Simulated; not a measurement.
## TiO2 (Anatase, I4_1/amd): optical mode 2 Eg against strain, fitted and tested on a withheld row

System: TiO2 (Anatase, I4_1/amd), 4 O and 2 Ti in the cell. From the study “TiO2 (Anatase, I4_1/amd) under uniaxial strain along c”.

Method: DFT LDA, scalar-relativistic, plane waves, PAW; PAW set soft_1. Settings shared by all rows: cutoff 420 eV. These are harmonic frequencies at zero temperature: anharmonic shifts, linewidths and thermal expansion are left out. The PAW files were made for PBE; the program adapts parts of them to the functional of the run, but their partial waves stay those of PBE, an approximation that was not tested in this session. Only the zone centre was solved, so an instability at another wavevector cannot show here.

Without the LO-TO term; optical modes are counted from below at rest and tracked from member to member by their patterns, and modes that stay within 0.3 cm⁻¹ of each other stand once; labels, where given, are those at rest; the edges not held and the atoms are relaxed in each cell.

Results; the value marked ? is withheld:

```
strain (%)  optical mode 2 Eg (cm⁻¹)
        -4                    177.92
        -3                    174.09
        -2                         ?
        -1                    167.25
         0                    164.25
         1                    161.47
         2                    158.97
         3                    156.58
         4                    154.45
```

Choose a law, fit it, and give the withheld optical mode 2 Eg (strain = -2 %).

**Law.** A mode that keeps its pattern shifts smoothly with strain, linearly at first; a cubic holds the slope and its change. In symbols, ω = c0 + c1 x + c2 x² + c3 x³, x in %, with optical mode 2 Eg in cm⁻¹.

**Fit.** Least squares on 8 rows gives c0 = 164.25, c1 = -2.8847, c2 = 0.12102 and c3 = -0.0031415.

```
strain (%)  computed      fit  computed − fit
        -4    177.92  177.926          -0.006
        -3    174.09  174.078           0.012
        -1    167.25  167.259          -0.009
         0    164.25  164.250           0.000
         1    161.47  161.483          -0.013
         2    158.97  158.940           0.030
         3    156.58  156.600          -0.020
         4    154.45  154.446           0.004
```

At zero strain the mode shifts by -2.88 cm⁻¹, or -1.76 %, for each percent of strain.

**Prediction.** At strain = -2 % the law predicts 170.529 cm⁻¹. The computed value is 170.53 cm⁻¹, within one unit of its last digit of the prediction. The row lies between fitted rows, so this is an interpolation. The miss is of the size of the rounding of the printed values.

Measured cost of this study's runs, whether or not they are used above (LDA, TiO2, 6 atoms, cutoff 420 eV), all on 8 threads of Arm Neoverse N1, shared host:

| run | k-mesh | runs | wall time |
| --- | --- | --- | --- |
| cell relaxation | 10×10×10 | 1 | 26 s |
| cell relaxation | 12×12×12 | 9 | 9.4 to 34 s each |
| DFPT phonons | 12×12×12 | 9 | 8.3 to 10 min each |

[Logs are printed without paths, hosts, clocks, repeated set-up lines and the standing remarks that a program may print on its own settings, such as how far it seeks lower states.]

[Hosts, paths, dates, database ids (printed as entryN), source tags and the programs' standing remarks are cut or masked in the printed files.]
